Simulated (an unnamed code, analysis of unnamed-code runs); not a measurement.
# LiF (Fm-3m): Sn_Li, q = +1, part 2 of 2

Aim: the structure, spin and electronic states of Sn_Li in LiF (Fm-3m) with charge +1. The model is a cell of 64 host atoms with 1 Li taken out and 1 Sn put in.

unnamed code; plane-wave PAW DFT, r2SCAN; relaxation and single points of a defect supercell at fixed charge in a uniform background.

So far: Set-up; Relaxation, r2SCAN.

**3. Levels and charges at this geometry**

Level of this step: plane-wave PAW DFT, r2SCAN; single point of a charged defect supercell on the structure relaxed with r2SCAN (unnamed code).

This run also reports how far each state near the gap is spread.

The input, qp1.point/input.yaml:

```yaml
crystal:
  checkpoint: "../qp1.relax_smeared.run"
  host: checkpoint
total_charge: 1
basis:
  ecutwfc: 500
  xc_grid: 2
hamiltonian:
  xc: r2scan
kpoints:
  mp_grid: { grid: [1, 1, 1] }
scf:
  occupations: { method: fermi_dirac, width: 0.01 }
  max_iter: 60
output:
  forces: true
  eigenvalues: true
  charged_corrections:
    epsilon: 2.09
    static_epsilon: 9.0
    defect_position: [0.5, 0.5, 0.5]
  eigenstates: { localisation: true }
  populations: true
  band_densities: [{ bands: [v1, v1] }, { bands: [c1, c1] }]
  write_density: true
  write_potential: true
  volumetric_format: npy
checkpoint:
  read: "../qp1.relax_smeared.run"
  write: "../qp1.point.run"
  compress: false
  write_wavefunctions: false
  write_every: 100000
```

The run is started by

```sh
dft run input.yaml --threads 4 --pin off --max-ram 14131MiB --backend cpu --events-out ev --progress --plain --runs-dir out
```

Numbers of over 12 decimals in the logs are rounded to 6 here.

Log:

```text
[...]
crystal.checkpoint: the structure is that of <dir>, a `relax` run, at its step 8: its result, under r2scan at a charge of 1 e; 64 atoms read, 0 with a starting moment; crystal.structure_sha256 for this input is
[...]
Crystal: 64 atoms, lattice volume = 508.030 Å³
Basis set: ecut = 500 eV, 12965 PW (Γ), exchange–correlation on 120×120×120 points (8 copies of the dense FFT grid, shifted against one another)
Bands: 229, of which v1, the nominal top of the filled ones, is band 165 counted from 1 (164 counted from 0)
Symmetry: 1 space group operations
[...]
k-points: 1
[...]
Stability of the state it starts from, as read at its close in the unpolarized treatment: not read negative (Ritz values of 1 − χ₀K, real part plus size of imaginary part, from 1.0 to 2.5, by its mixing steps under no symmetry)
[...]
SCF iter   1: F=—  HF=-38419.246944 eV  |F-HF|=—  |Δ(HF+E_count)|=         —  Δρ=7.08e-7  dr2=1.94e-9  dr2_τ=2.70e-10  ethr=1.86e-12  ⟨swp⟩=4.0  Hψ=550  notcnv=0
[...]
SCF iter   2: F=-38419.246944 eV  HF=-38419.246944 eV  |F-HF|=3.64e-10  |Δ(HF+E_count)|=  8.44e-10  Δρ=4.21e-7  dr2=7.34e-10  dr2_τ=7.04e-11  ethr=1.00e-12  ⟨swp⟩=7.0  Hψ=831  notcnv=0
SCF 1 converged in 2 iterations: F = -38419.246944 eV  dr2 = 7.34e-10
[...]
SCF converged after 2 iterations
Free energy (F): -38419.246944 eV
[...]
Internal energy: -38419.246944 eV  (E = F + TS)
E sigma→0 (E₀):  -38419.246944 eV
Fermi energy:    7.461495 eV
[...]
--- Forces (eV/Å), atoms counted from 1 ---
  atom   1  Li     0.00012036    -0.00034095    -0.00020189
  atom   2  Li     0.00025983     0.00037127     0.00055802
  [... 28 atoms left out ...]
  atom  31  F     -0.00061912     0.00012142     0.00042745
  [... 2 atoms left out ...]
  atom  34  Li     0.00075660     0.00016196     0.00024443
  [... 9 atoms left out ...]
  atom  44  Li    -0.00042006     0.00074779    -0.00080285
  [... 1 atom left out ...]
  atom  46  F     -0.00041238    -0.00039546     0.00010195
  [... 4 atoms left out ...]
  atom  51  Li    -0.00033326    -0.00099928     0.00049381
  [... 1 atom left out ...]
  atom  53  F     -0.00042706    -0.00009867     0.00008287
  [... 3 atoms left out ...]
  atom  57  Sn    -0.00176024    -0.00019404    -0.00009813
  [... 3 atoms left out ...]
  atom  61  F      0.00015400     0.00030447    -0.00060624
  atom  62  F      0.00006572    -0.00034364     0.00056983
  atom  63  F     -0.00180326     0.00006101     0.00046866
  [... 1 atom left out ...]
  max |Σ_I F_I| component: 1.02e-2 eV/Å
--- Charged-cell corrections in eV (Makov–Payne, q = +1.000 e, ε = 2.090 of the electrons, 9.000 with the ions) ---
[...]
E_corr1          = +1.224947  (monopole, q²α_M/2εL)
  F Makov-Payne    = n/a  (the rows are of the electrons' constant alone; dft place-levels tells what screens the charge)
[...]
--- Band table (eV) ---
[...]
--- Löwdin populations: 64 sites ---
  site symbol       q [e]
     0     Li      2.2049
     1     Li      2.2030
  [... 28 atoms left out ...]
    30      F      7.6597
  [... 2 atoms left out ...]
    33     Li      2.2062
  [... 9 atoms left out ...]
    43     Li      2.2062
  [... 1 atom left out ...]
    45      F      7.6432
  [... 4 atoms left out ...]
    50     Li      2.2062
  [... 1 atom left out ...]
    52      F      7.6431
  [... 3 atoms left out ...]
    56     Sn     12.8551
  [... 3 atoms left out ...]
    60      F      7.6604
    61      F      7.6603
    62      F      7.6432
  [... 1 atom left out ...]
  spilling = 0.005071 (of n_electrons = 330.000000)
--- Band densities, each state counted as filled ---
  window                                       electrons  max residual (eV)  cut levels
  bands: [v1, v1]                               2.000000            6.8e-10           0
  bands: [c1, c1]                               2.000000             8.9e-6           0
```

It took 4 s on 4 threads of Arm Neoverse V2, shared host; peak memory 0.84 GiB.

From eigenstates.tsv, first k-point; energies on the run's zero. The participation number counts the atoms that a state is spread over, of 64; bands count from 0.

```csv
spin,band,energy (eV),occupation,participation,largest share on,share
both,159,1.067,2.00,8.8,F6,0.20
both,160,1.068,2.00,10.4,F14,0.14
both,161,1.229,2.00,28.7,F8,0.05
both,162,1.266,2.00,25.6,F47,0.07
both,163,1.267,2.00,25.3,F37,0.08
both,164,4.867,2.00,5.1,Sn57,0.38
both,165,10.056,0.00,6.6,Sn57,0.34
both,166,10.201,0.00,6.8,Sn57,0.34
both,167,10.213,0.00,6.8,Sn57,0.34
both,168,12.055,0.00,59.5,Li26,0.02
both,169,13.136,0.00,44.1,F32,0.05
```

Under r2SCAN at the zone centre alone, the highest filled state is spread over 5 of 64 atoms, and the lowest empty one, 5.19 eV above it, is spread over 7 of 64 atoms.

Löwdin populations of the atoms near the centre, and their excess over far atoms of the same element, which can also hold differences between inequivalent host sites (the log counts sites from 0):

```csv
atom,distance from the centre (Å),electrons,excess
Sn57,0.20,12.855,-
F46,2.08,7.643,-0.097
F53,2.08,7.643,-0.097
F63,2.10,7.643,-0.097
F31,2.33,7.660,-0.080
F61,2.34,7.660,-0.080
F62,2.35,7.660,-0.080
Li34,2.94,2.206,0.003
```

Smooth density of the highest filled band in the ac plane at fractional y = 0.500, through the centre, with atoms of Li and F and Sn within 0.45 Å of it.

Values in Å⁻³, 12 rows by 16 columns, each cell a mean:
```
 0.00  0.00  0.00  0.00  0.00  0.00  0.00  0.00  0.01  0.01  0.00  0.00  0.00  0.00  0.00  0.00
 0.00  0.00  0.00  0.00  0.00  0.00  0.00  0.02  0.13  0.04  0.00  0.00  0.00  0.00  0.00  0.00
 0.00  0.00  0.00  0.00  0.00  0.00  0.00  0.09  0.46  0.05  0.00  0.00  0.00  0.00  0.00  0.00
 0.00  0.00  0.00  0.00  0.00  0.01  0.02  0.02  0.06  0.01  0.00  0.00  0.00  0.00  0.00  0.00
 0.00  0.00  0.00  0.00  0.00  0.04  0.12  0.12  0.10  0.08  0.02  0.00  0.00  0.00  0.00  0.00
 0.00  0.01  0.05  0.17  0.18  0.03  0.12 -0.13 -0.11  0.10  0.02  0.16  0.14  0.05  0.01  0.00
 0.00  0.02  0.10  0.17  0.18  0.02  0.10  0.07  0.06  0.07  0.01  0.09  0.08  0.06  0.01  0.00
 0.00  0.00  0.01  0.00  0.00  0.01  0.02  0.03  0.03  0.01  0.00  0.00  0.00  0.00  0.00  0.00
 0.01  0.00  0.00  0.00  0.00  0.00  0.00  0.10  0.27  0.02  0.00  0.00  0.00  0.00  0.00  0.00
 0.00  0.00  0.00  0.00  0.00  0.00  0.00  0.02  0.14  0.02  0.00  0.00  0.00  0.00  0.00  0.00
 0.00  0.00  0.00  0.00  0.00  0.00  0.00  0.01  0.02  0.01  0.00  0.00  0.00  0.00  0.00  0.00
 0.00  0.00  0.00  0.00  0.00  0.00  0.00  0.00  0.00  0.00  0.00  0.01  0.01  0.00  0.00  0.00
```
Columns run along a (8.0 Å), rows up along c (8.0 Å). Atoms in or near the plane, at fractional coordinates: Li at (0.00, 0.00), Li at (0.23, 0.24), F at (0.00, 0.24), F at (0.25, 0.00), Li at (0.99, 0.50), Li at (0.23, 0.77), F at (0.00, 0.75), F at (0.21, 0.48), Li at (0.50, 0.01), Li at (0.76, 0.24), F at (0.51, 0.24), F at (0.76, 0.00), Sn at (0.49, 0.51), Li at (0.76, 0.77) and more.

Smooth density of the lowest empty band in the ac plane at fractional y = 0.500, through the centre, with atoms of Li and F and Sn within 0.45 Å of it.

Ten steps, logarithmic in the rise over the least value, from '0' (0.00 Å⁻³) to '9' (0.34 Å⁻³), each cell a mean:
```
0000000000010000010000
0000000000000000000000
0000000000101100000000
0000110001552110000000
0001221211783100000001
0000013442352000000002
0000135665300111111000
0000135676511221111100
0000014676413431012210
0001442565654643523320
1103883234676756965420
1101462002478866954320
0011200024678862521210
0001100124567753100100
0000000011343443100000
0000000001797122100000
1000000100586101010000
0000000112462000010000
0000000112442100000000
0000000012332100000000
0000010001110000000000
0000011000010000000000
```
Columns run along a (8.0 Å), rows up along c (8.0 Å). Atoms in or near the plane, at fractional coordinates: Li at (0.00, 0.00), Li at (0.23, 0.24), F at (0.00, 0.24), F at (0.25, 0.00), Li at (0.99, 0.50), Li at (0.23, 0.77), F at (0.00, 0.75), F at (0.21, 0.48), Li at (0.50, 0.01), Li at (0.76, 0.24), F at (0.51, 0.24), F at (0.76, 0.00), Sn at (0.49, 0.51), Li at (0.76, 0.77) and more.

Valence density in the ac plane at fractional y = 0.500, through the centre, with atoms of Li and F and Sn within 0.45 Å of it. It is the smooth field of the valence electrons, not physical close to the nuclei.

Ten even steps from '0' (0 e/Å³) to '9' (13 e/Å³), each cell a mean:
```
3000264100120001541001
0000010000000000110000
0000000000010000000000
1000010000263000110001
7200251000385100440015
9300141000132000330016
3100000000000000000002
0000000000000000000000
0000000000110000000000
1000110002652000220001
5002651003993001772004
2002761001441001662002
0000220000110000110000
0000000000000000000000
1000000000010000000000
5200120000352000120014
9300361001594000450017
4100120000242000110003
0000000000000000000000
0000000000000000000000
1000142000120001431000
5100396100361002882003
```
Columns run along a (8.0 Å), rows up along c (8.0 Å). Atoms in or near the plane, at fractional coordinates: Li at (0.00, 0.00), Li at (0.23, 0.24), F at (0.00, 0.24), F at (0.25, 0.00), Li at (0.99, 0.50), Li at (0.23, 0.77), F at (0.00, 0.75), F at (0.21, 0.48), Li at (0.50, 0.01), Li at (0.76, 0.24), F at (0.51, 0.24), F at (0.76, 0.00), Sn at (0.49, 0.51), Li at (0.76, 0.77) and more.

**4. One more run at this charge**

The first relaxation is repeated from another random start, with a change in its input.

The input, qp1.try0/input.yaml:

```yaml
crystal:
  lattice:
    - [3.98963446, 0.0, 0.0]
    - [0.0, 3.98963446, 0.0]
    - [0.0, 0.0, 3.98963446]
  atoms:
    - { symbol: Li, position: [0.0, 0.0, 0.0] }
    - { symbol: Li, position: [0.0, 0.5, 0.5] }
    - { symbol: Li, position: [0.5, 0.0, 0.5] }
    - { symbol: Li, position: [0.5, 0.5, 0.0] }
    - { symbol: F, position: [0.0, 0.0, 0.5] }
    - { symbol: F, position: [0.0, 0.5, 0.0] }
    - { symbol: F, position: [0.5, 0.0, 0.0] }
    - { symbol: F, position: [0.5, 0.5, 0.5] }
  supercell: [2, 2, 2]
  defects: [{ substitution: { at: 56, symbol: Sn } }]
total_charge: 1
basis:
  ecutwfc: 500
  xc_grid: 2
hamiltonian:
  xc: r2scan
kpoints:
  mp_grid: { grid: [1, 1, 1] }
scf:
  occupations: { method: cold, width: 0.1 }
  max_iter: 60
output:
  forces: true
  charged_corrections:
    epsilon: 2.09
    static_epsilon: 9.0
    defect_position: [0.5, 0.5, 0.5]
relax:
  f_tol: 0.01
  max_steps: 40
  random_displacement: { amplitude: 0.05, seed: 4818 }
```

Log:

```text
[...]
Crystal: 64 atoms, lattice volume = 508.030 Å³
Basis set: ecut = 500 eV, 12965 PW (Γ), exchange–correlation on 120×120×120 points (8 copies of the dense FFT grid, shifted against one another)
Bands: 229, of which v1, the nominal top of the filled ones, is band 165 counted from 1 (164 counted from 0)
Symmetry: 1 space group operations
k-points: 1
[...]
SCF iter   1: F=—  HF=-38412.775871 eV  |F-HF|=—  |Δ(HF+E_count)|=         —  Δρ=1.61e-2  dr2=1.05e0  dr2_τ=1.37e0  ethr=1.77e-3  ⟨swp⟩=5.0  Hψ=905  notcnv=0  defer=42
[...]
SCF iter   3: F=—  HF=-38413.943973 eV  |F-HF|=—  |Δ(HF+E_count)|=   1.13e-2  S|Δr|=    0.00e0  Δρ=2.34e-3  dr2=1.52e-2  dr2_τ=1.75e-3  ethr=2.31e-5  ⟨swp⟩=2.0  Hψ=274  notcnv=0  defer=22
automatic band count: iteration 3 solves 191 bands in place of 229: the levels show a gap, and the empty bands left out lie too high to hold charge; the band table lists the bands solved (type scf.n_extra_bands for more)
SCF iter   4: F=—  HF=-38413.943879 eV  |F-HF|=—  |Δ(HF+E_count)|=   9.47e-5  S|Δr|=    0.00e0  Δρ=3.75e-4  dr2=3.85e-4  dr2_τ=7.70e-5  ethr=4.59e-6  ⟨swp⟩=2.0  Hψ=266  notcnv=0  defer=22
[...]
SCF iter   7: F=-38413.943723 eV  HF=-38413.943723 eV  |F-HF|=4.60e-8  |Δ(HF+E_count)|=   3.95e-7  S|Δr|=    0.00e0  Δρ=8.11e-6  dr2=2.58e-7  dr2_τ=3.07e-8  ethr=7.58e-10  ⟨swp⟩=4.0  Hψ=590  notcnv=0
SCF 1 converged in 7 iterations: F = -38413.943723 eV  dr2 = 2.58e-7
[...]
atom  42  Li    -0.00024927    -0.00003272    -0.00012824
  [... 3 atoms left out ...]
  atom  46  F     -0.00042789     0.00030361     0.00014439
  [... 6 atoms left out ...]
  atom  53  F      0.00004157    -0.00044790     0.00017679
  [... 3 atoms left out ...]
  atom  57  Sn     0.00022975    -0.00043065    -0.00095942
  [... 3 atoms left out ...]
  atom  61  F     -0.00018048    -0.00042367     0.00048666
  atom  62  F     -0.00036558     0.00086213     0.00041208
  atom  63  F     -0.00055905     0.00003721     0.00018635
  [... 1 atom left out ...]
  max |Σ_I F_I| component: 8.81e-3 eV/Å
--- Charged-cell corrections in eV (Makov–Payne, q = +1.000 e, ε = 9.000) ---
[...]
E_corr1          = +0.284460  (monopole, q²α_M/2εL)
[...]
--- Band table (eV) ---
[...]
--- Relaxed structure (14 steps of the walk, 14 accepted, 0 SCFs on fresh bases) ---
  F+E_penalty+E_count = -38419.24698896 eV   max|allowed force component| = 1.032e-3 eV/Å
  atoms:
    - { symbol: Li, position: [0.001762, -0.000610, -0.001378] }
    - { symbol: Li, position: [-0.000683, 0.247388, 0.246643] }
[...]
- { symbol: Li, position: [0.230324, 0.239775, 0.495822] }
[...]
- { symbol: F, position: [0.208545, 0.483674, 0.482770] }
[...]
- { symbol: Li, position: [0.502961, 0.239644, 0.238938] }
[...]
- { symbol: Li, position: [0.504555, 0.239768, 0.770141] }
    [... 3 atoms left out ...]
    - { symbol: F, position: [0.507327, 0.239149, 0.493008] }
    [... 6 atoms left out ...]
    - { symbol: F, position: [0.507269, 0.493832, 0.238546] }
    [... 3 atoms left out ...]
    - { symbol: Sn, position: [0.486099, 0.515045, 0.514439] }
    [... 3 atoms left out ...]
    - { symbol: F, position: [0.517538, 0.483626, 0.792046] }
    - { symbol: F, position: [0.517479, 0.792615, 0.482790] }
    - { symbol: F, position: [0.761981, 0.493787, 0.493020] }
    [... 1 atom left out ...]
[key lines of the parts left out:]
SCF converged after 2 iterations
Free energy (F): -38419.246989 eV
Fermi energy:    7.531477 eV
```

Wall time 70 s (4 threads); peak memory 0.87 GiB.

What was changed: wide smearing. The energy stays within 0.1 meV, so this change doesn't matter here.

From the caveats of place-levels on the r2SCAN run of this state at the zone centre alone, each cut to its opening words:

- charge +1: its only k-point is the zone centre, where a defect's energies can be off by tenths of an eV or more
- charge +1: its alignment with the host at atomic sites is doubtful: the mean over the far sites moves by -0.0576 eV from their farther parts to their nearer, more than [...]
- charge +1: the far atoms show a dipole or second moment of the defect's charge, for which the correction takes or leaves out 0.063 eV: further moments aren't read, and [...]

**5. What came out**

```
charge                                                                 : +1
total moment                                                           : none, the run has no spin polarisation
energy gained in the first finished relaxation of this state as set up : 5.26 eV, from the randomly displaced start
largest displacement from the ideal sites                              : 0.39 Å
neighbours of Sn57                                                     : F 2.21, F 2.21, F 2.21, F 2.24, F 2.24, F 2.24 Å
correction by place-levels, image charge and alignment (r2SCAN)        : 0.93 eV
move of Sn57 off its site                                              : 0.20 Å
highest filled state at the first k-point                              : spread over 5 of 64 atoms
lowest empty state at the first k-point                                : 5.19 eV above it, spread over 7 of 64 atoms
```

**Reading.** At charge +1 the cell relaxes by 5.26 eV from its start (a figure that depends in part on that start) in its first finished relaxation; after the last one (r2SCAN) atoms stand up to 0.39 Å from the ideal sites; at the first k-point the highest filled state is spread over 5 of 64 atoms and the lowest empty one lies 5.19 eV above it. place-levels (r2SCAN) holds charge +1 at 0 μB, and puts (+2/+1) at 3.39 eV above the valence top, with a gap of 10.33 eV. The energy fell by 5.262 eV from the randomly displaced start; against the sites as typed, F61 ends farthest off, by 0.39 Å, once the mean shift is taken out. Against a neutral run at the same places, place-levels reads the difference in charge as narrow (1.06 Å where it is widest against the cell, wide from 1.38 Å); the carrier so read can be that of either run. What this leaves open: sampling at the zone centre alone can move energies of charged and open-shell states by tenths of an eV or more in cells of this size; the images are only 8.0 Å apart; r2SCAN makes the gap too small and tends to spread out bound carriers; spin–orbit coupling, which can matter with heavy atoms, is left out.

[Logs are printed without paths, hosts, clocks, repeated set-up lines and the standing remarks that a program may print on its own settings, such as how far it seeks lower states.]

[Hosts, paths, dates, database ids (printed as entryN), source tags and the programs' standing remarks are cut or masked in the printed files.]

[A defect's name tells the site on which it was built; relaxed atoms can leave that site.]

[For some hosts the program warned that the k-mesh of the response run may be too coarse for force constants and the static dielectric constant; such warnings are not shown here.]
